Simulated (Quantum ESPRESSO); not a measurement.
## AlAs (F-43m): modes at Γ and the response to a field

Aim: the zone-centre modes of AlAs (F-43m).

Main program and level: Quantum ESPRESSO 7.5; DFT LDA, scalar-relativistic, plane waves, GBRV ultrasoft pseudopotentials.

### Step 1. The structure

It takes space group F-43m (No. 216, cubic). The conventional cell has a = 5.661 Å, b = 5.661 Å, c = 5.661 Å, α = 90.00°, β = 90.00°, γ = 90.00°. Al has 4 As at 2.45 Å nearest. Nearest to As lie 4 Al at 2.45 Å. Farther neighbours are not listed.

Structure file:

```cif
data_structure
_symmetry_space_group_name_H-M 'F-43m'
_symmetry_Int_Tables_number 216
_cell_length_a 5.6608
_cell_length_b 5.6608
_cell_length_c 5.6608
_cell_angle_alpha 90.000
_cell_angle_beta 90.000
_cell_angle_gamma 90.000
_cell_volume 181.40
loop_
_atom_site_label
_atom_site_type_symbol
_atom_site_symmetry_multiplicity
_atom_site_Wyckoff_symbol
_atom_site_fract_x
_atom_site_fract_y
_atom_site_fract_z
_atom_site_occupancy
Al1 Al 4 a 0.00000 0.00000 0.00000 1
As1 As 4 d 0.25000 0.25000 0.75000 1
```

### Step 2. A probe with smearing

A cheap run with smearing and empty bands tells whether the crystal has a gap, which decides between fixed occupations and smearing later on.

Input file probe.in:

```
&CONTROL
  calculation = 'scf'
  prefix      = 'x'
  outdir      = './tmp'
  pseudo_dir  = './pseudo'
  tprnfor     = .true.
  tstress     = .true.
  verbosity   = 'high'
/
&SYSTEM
  ibrav       = 0
  nat         = 2
  ntyp        = 2
  ecutwfc     = 40.0
  ecutrho     = 240.0
  occupations = 'smearing'
  smearing    = 'gaussian'
  degauss     = 0.01
/
&ELECTRONS
  conv_thr         = 1.0d-07
  mixing_beta      = 0.7
  electron_maxstep = 100
/
ATOMIC_SPECIES
 Al     26.9815  Al.upf
 As     74.9216  As.upf
CELL_PARAMETERS angstrom
     0.000000000    2.830400000    2.830400000
     2.830400000    0.000000000    2.830400000
     2.830400000    2.830400000    0.000000000
ATOMIC_POSITIONS crystal
 Al     0.000000000   0.000000000   0.000000000
 As     0.250000000   0.250000000   0.250000000
K_POINTS automatic
 6 6 6 0 0 0
```

Started as:

```bash
> OMP_NUM_THREADS=1 mpirun -n 4 pw.x -nk 4 -in probe.in > probe.out
```

Log:

```text
[banners, grids, parts of the stress and lines that vanish by symmetry left out]
Program PWSCF v.7.5
     Message from routine setup:
     using ibrav=0 with symmetry is DISCOURAGED, use correct ibrav instead
[...]
kinetic-energy cutoff     =      40.0000  Ry
     charge density cutoff     =     240.0000  Ry
     scf convergence threshold =      1.0E-07
[...]
Exchange-correlation= SLA  PZ   NOGX NOGC
                           (   1   1   0   0   0   0   0)
[...]
24 Sym. Ops. (no inversion) found
[...]
(     0          1          0      )
                  (     0          0          1      )
[...]
( -0.0000000  1.0000000  0.0000000 )
                  ( -0.0000000  0.0000000  1.0000000 )
[...]
(     1          0         -1      )
                  (     0          0         -1      )
[...]
(  0.0000000  1.0000000 -0.0000000 )
[...]
(     1         -1          0      )
                  (     0         -1          0      )
[...]
(  0.0000000 -0.0000000  1.0000000 )
                  (  0.0000000 -1.0000000  0.0000000 )
[...]
number of k points=    16  Gaussian smearing, width (Ry)=  0.0100
[...]
End of self-consistent calculation
[...]
the Fermi energy is     5.3143 ev
!    total energy              =     -46.51731152 Ry
[...]
convergence has been achieved in   6 iterations
[...]
atom    1 type  1   force =    -0.00000000   -0.00000000    0.00000000
     atom    2 type  2   force =     0.00000000    0.00000000   -0.00000000
[...]
Total force =     0.000000     Total SCF correction =     0.000000
[...]
total   stress  (Ry/bohr**3)                   (kbar)     P=       -9.53
[...]
XML data file, charge density, pseudopotentials, collected wavefunctions

   JOB DONE.
```

Run time: 9.4 s. Hardware: 4 MPI ranks of Intel Xeon at 2.50GHz (Skylake/Cascade Lake), shared host.

This step gave:

```yaml
volume_per_atom: 22.67 Å³
pressure: -0.953 GPa
gap_on_the_k_mesh: 1.327 eV
```

A gap of 1.3 eV opens on this mesh, so the crystal is taken as an insulator; the start stands at -0.95 GPa.

### Step 3. Relaxation

The relaxation runs at a cutoff a fifth above that of the response, since stress converges more slowly with the basis than frequencies do. Forces and stress are brought to rest with tight thresholds.

Input file relax.in:

```
&CONTROL
  calculation   = 'vc-relax'
  prefix        = 'x'
  outdir        = './tmp'
  pseudo_dir    = './pseudo'
  tprnfor       = .true.
  tstress       = .true.
  forc_conv_thr = 2.0d-05
  etot_conv_thr = 1.0d-07
  nstep         = 40
/
&SYSTEM
  ibrav       = 0
  nat         = 2
  ntyp        = 2
  ecutwfc     = 48
  ecutrho     = 288.0
  occupations = 'fixed'
  nbnd        = 6
/
&ELECTRONS
  conv_thr         = 1.0d-11
  mixing_beta      = 0.7
  electron_maxstep = 100
/
&IONS
/
&CELL
  press_conv_thr = 0.2
/
ATOMIC_SPECIES
 Al     26.9815  Al.upf
 As     74.9216  As.upf
CELL_PARAMETERS angstrom
     0.000000000    2.830400000    2.830400000
     2.830400000    0.000000000    2.830400000
     2.830400000    2.830400000    0.000000000
ATOMIC_POSITIONS crystal
 Al     0.000000000   0.000000000   0.000000000
 As     0.250000000   0.250000000   0.250000000
K_POINTS automatic
 8 8 8 0 0 0
```

Started as:

```bash
> OMP_NUM_THREADS=1 mpirun -n 4 pw.x -nk 4 -in relax.in > relax.out
```

Log:

```text
[banners, grids, parts of the stress and lines that vanish by symmetry left out]
[banner, memory and clock lines left out]
Program PWSCF v.7.5

[...]
kinetic-energy cutoff     =      48.0000  Ry
     charge density cutoff     =     288.0000  Ry
     scf convergence threshold =      1.0E-11
[...]
energy convergence thresh.=      1.0E-07
     force convergence thresh. =      2.0E-05
     press convergence thresh. =      2.0E-01
     Exchange-correlation= SLA  PZ   NOGX NOGC
                           (   1   1   0   0   0   0   0)
[...]
24 Sym. Ops. (no inversion) found
[...]
number of k points=    29
[...]
End of self-consistent calculation
[...]
highest occupied, lowest unoccupied level (ev):     4.6282    5.9606
!    total energy              =     -46.51821856 Ry
[...]
convergence has been achieved in  13 iterations
[...]
atom    1 type  1   force =     0.00000000    0.00000000    0.00000000
     atom    2 type  2   force =     0.00000000    0.00000000    0.00000000
     Total force =     0.000000     Total SCF correction =     0.000000
[...]
total   stress  (Ry/bohr**3)                   (kbar)     P=       -9.63
[...]
number of bfgs steps    =   0
[...]
CELL_PARAMETERS (angstrom)
[...]
ATOMIC_POSITIONS (crystal)
Al               0.0000000000        0.0000000000        0.0000000000
As               0.2500000000        0.2500000000        0.2500000000
[...]
New effective cutoffs (rho, wfc):  287.97   48.15
[...]
End of self-consistent calculation
[...]
highest occupied, lowest unoccupied level (ev):     4.6747    5.9988
!    total energy              =     -46.51829880 Ry
[...]
convergence has been achieved in   6 iterations
[...]
atom    1 type  1   force =     0.00000000    0.00000000    0.00000000
     atom    2 type  2   force =     0.00000000   -0.00000000   -0.00000000
     Total force =     0.000000     Total SCF correction =     0.000000
[...]
total   stress  (Ry/bohr**3)                   (kbar)     P=       -6.08
[...]
number of bfgs steps    =   1
[...]
CELL_PARAMETERS (angstrom)
[...]
ATOMIC_POSITIONS (crystal)
Al               0.0000000000        0.0000000000        0.0000000000
As               0.2500000000        0.2500000000        0.2500000000
[...]
New effective cutoffs (rho, wfc):  289.40   48.39
[...]
End of self-consistent calculation
[...]
highest occupied, lowest unoccupied level (ev):     4.7450    6.0566
!    total energy              =     -46.51834821 Ry
[...]
convergence has been achieved in   8 iterations
[...]
atom    1 type  1   force =     0.00000000    0.00000000    0.00000000
     atom    2 type  2   force =    -0.00000000   -0.00000000   -0.00000000
     Total force =     0.000000     Total SCF correction =     0.000000
[...]
total   stress  (Ry/bohr**3)                   (kbar)     P=       -0.61
[...]
number of bfgs steps    =   2
[...]
CELL_PARAMETERS (angstrom)
[...]
ATOMIC_POSITIONS (crystal)
[...]
New effective cutoffs (rho, wfc):  289.55   48.42
[...]
End of self-consistent calculation
[...]
highest occupied, lowest unoccupied level (ev):     4.7528    6.0630
!    total energy              =     -46.51834871 Ry
[...]
convergence has been achieved in   6 iterations
[...]
atom    1 type  1   force =    -0.00000000   -0.00000000   -0.00000000
     atom    2 type  2   force =    -0.00000000    0.00000000    0.00000000
     Total force =     0.000000     Total SCF correction =     0.000000
[...]
total   stress  (Ry/bohr**3)                   (kbar)     P=        0.01
[...]
number of bfgs steps    =   3
[...]
small trust_radius: resetting bfgs history
[...]
CELL_PARAMETERS (angstrom)
[...]
ATOMIC_POSITIONS (crystal)
[...]
New effective cutoffs (rho, wfc):  289.55   48.42
[...]
End of self-consistent calculation
[...]
highest occupied, lowest unoccupied level (ev):     4.7528    6.0629
!    total energy              =     -46.51834871 Ry
[...]
convergence has been achieved in   2 iterations
[...]
atom    1 type  1   force =     0.00000000    0.00000000    0.00000000
     atom    2 type  2   force =    -0.00000000    0.00000000   -0.00000000
     Total force =     0.000000     Total SCF correction =     0.000000
[...]
total   stress  (Ry/bohr**3)                   (kbar)     P=        0.01
[...]
bfgs converged in   5 scf cycles and   4 bfgs steps
[...]
End of BFGS Geometry Optimization
     Final enthalpy           =     -46.5183487102 Ry
     File ./tmp/x.bfgs deleted, as requested
[...]
CELL_PARAMETERS (angstrom)
[...]
ATOMIC_POSITIONS (crystal)
Al               0.0000000000        0.0000000000        0.0000000000
As               0.2500000000        0.2500000000        0.2500000000
[...]
Final scf calculation at the relaxed structure.
[...]
kinetic-energy cutoff     =      48.0000  Ry
     charge density cutoff     =     288.0000  Ry
     scf convergence threshold =      1.0E-13
[...]
press convergence thresh. =      2.0E-01
     Exchange-correlation= SLA  PZ   NOGX NOGC
                           (   1   1   0   0   0   0   0)
[...]
24 Sym. Ops. (no inversion) found
[...]
number of k points=    29
[...]
End of self-consistent calculation
[...]
highest occupied, lowest unoccupied level (ev):     4.7528    6.0629
!    total energy              =     -46.51834633 Ry
[...]
convergence has been achieved in  13 iterations
[...]
atom    1 type  1   force =    -0.00000000   -0.00000000    0.00000000
     atom    2 type  2   force =    -0.00000000    0.00000000   -0.00000000
     Total force =     0.000000     Total SCF correction =     0.000000
[...]
total   stress  (Ry/bohr**3)                   (kbar)     P=        0.01
[...]
XML data file, charge density, pseudopotentials, collected wavefunctions
```

The job ended after 96 s (4 MPI ranks; 3.9 min of CPU time).

The steps of the relaxation:

```tsv
step	energy less that of the first step (eV)	largest force (eV/Å)	pressure (GPa)	volume (Å³)
1	0.0000	0.0000	-0.96	45.35
2	-0.0011	0.0000	-0.61	45.13
3	-0.0018	0.0000	-0.06	44.80
4	-0.0018	0.0000	0.00	44.76
5	-0.0018	0.0000	0.00	44.76
6	-0.0017	0.0000	0.00	44.76
```

```tsv
conventional cell, symmetrised	before	after	change
a (Å)	5.661	5.636	-0.4 %
b (Å)	5.661	5.636	-0.4 %
c (Å)	5.661	5.636	-0.4 %
volume (Å³/atom)	22.67	22.38	-1.3 %
```

The relaxed structure:

```xyz
2
Lattice="0.0000 2.8181 2.8181 2.8181 0.0000 2.8181 2.8181 2.8181 0.0000" Properties=species:S:1:pos:R:3 pbc="T T T"
Al    0.0000    0.0000    0.0000
As    1.4090    1.4090    1.4090
```

The last row of the table of steps is pw.x's closing run on a basis chosen anew for the final cell, so its energy can jump.

Numbers from this step:

```
volume per atom   : 22.38 Å³
pressure          : 0.001 GPa
gap on the k-mesh : 1.310 eV
```

The volume changes by -1.3 % from the cell with which this run began.

### Step 4. Ground state

Perturbation theory inherits every error of the wavefunctions, so the threshold is set near the limit of the arithmetic. With a gap, occupations are fixed, which also allows the response to an electric field.

Input file scf.in:

```
&CONTROL
  calculation = 'scf'
  prefix      = 'x'
  outdir      = './tmp'
  pseudo_dir  = './pseudo'
  tprnfor     = .true.
  tstress     = .true.
/
&SYSTEM
  ibrav       = 0
  nat         = 2
  ntyp        = 2
  ecutwfc     = 40.0
  ecutrho     = 240.0
  occupations = 'fixed'
  nbnd        = 6
/
&ELECTRONS
  conv_thr         = 1.0d-12
  mixing_beta      = 0.7
  electron_maxstep = 100
/
ATOMIC_SPECIES
 Al     26.9815  Al.upf
 As     74.9216  As.upf
CELL_PARAMETERS angstrom
     0.000000000    2.818054961    2.818054961
     2.818054961    0.000000000    2.818054961
     2.818054961    2.818054961    0.000000000
ATOMIC_POSITIONS crystal
 Al     0.000000000   0.000000000   0.000000000
 As     0.250000000   0.250000000   0.250000000
K_POINTS automatic
 8 8 8 0 0 0
```

Started as:

```bash
> OMP_NUM_THREADS=1 mpirun -n 4 pw.x -nk 4 -in scf.in > scf.out
```

Log:

```text
[banners, grids, parts of the stress and lines that vanish by symmetry left out]
[banner, memory and clock lines left out]
Program PWSCF v.7.5

[...]
kinetic-energy cutoff     =      40.0000  Ry
     charge density cutoff     =     240.0000  Ry
     scf convergence threshold =      1.0E-12
[...]
Exchange-correlation= SLA  PZ   NOGX NOGC
                           (   1   1   0   0   0   0   0)
[...]
24 Sym. Ops. (no inversion) found
[...]
number of k points=    29
[...]
End of self-consistent calculation
[...]
highest occupied, lowest unoccupied level (ev):     4.7531    6.0632
!    total energy              =     -46.51829279 Ry
[...]
convergence has been achieved in  10 iterations
[...]
atom    1 type  1   force =    -0.00000000   -0.00000000    0.00000000
     atom    2 type  2   force =    -0.00000000   -0.00000000    0.00000000
     Total force =     0.000000     Total SCF correction =     0.000000
[...]
total   stress  (Ry/bohr**3)                   (kbar)     P=       -0.07
[...]
XML data file, charge density, pseudopotentials, collected wavefunctions
```

It took 21 s on 4 MPI ranks.

Read from the output:

* pressure: -0.007000 GPa

The cell stands at -0.0070 GPa, close enough for phonons.

(Part 1 of 2 ends here.)

[Host names and launcher messages were left out of these logs when they were recorded.]

[Logs are printed without paths, hosts, clocks, repeated set-up lines and the standing remarks that a program may print on its own settings, such as how far it seeks lower states.]

[Hosts, paths, dates, database ids (printed as entryN), source tags and the programs' standing remarks are cut or masked in the printed files.]
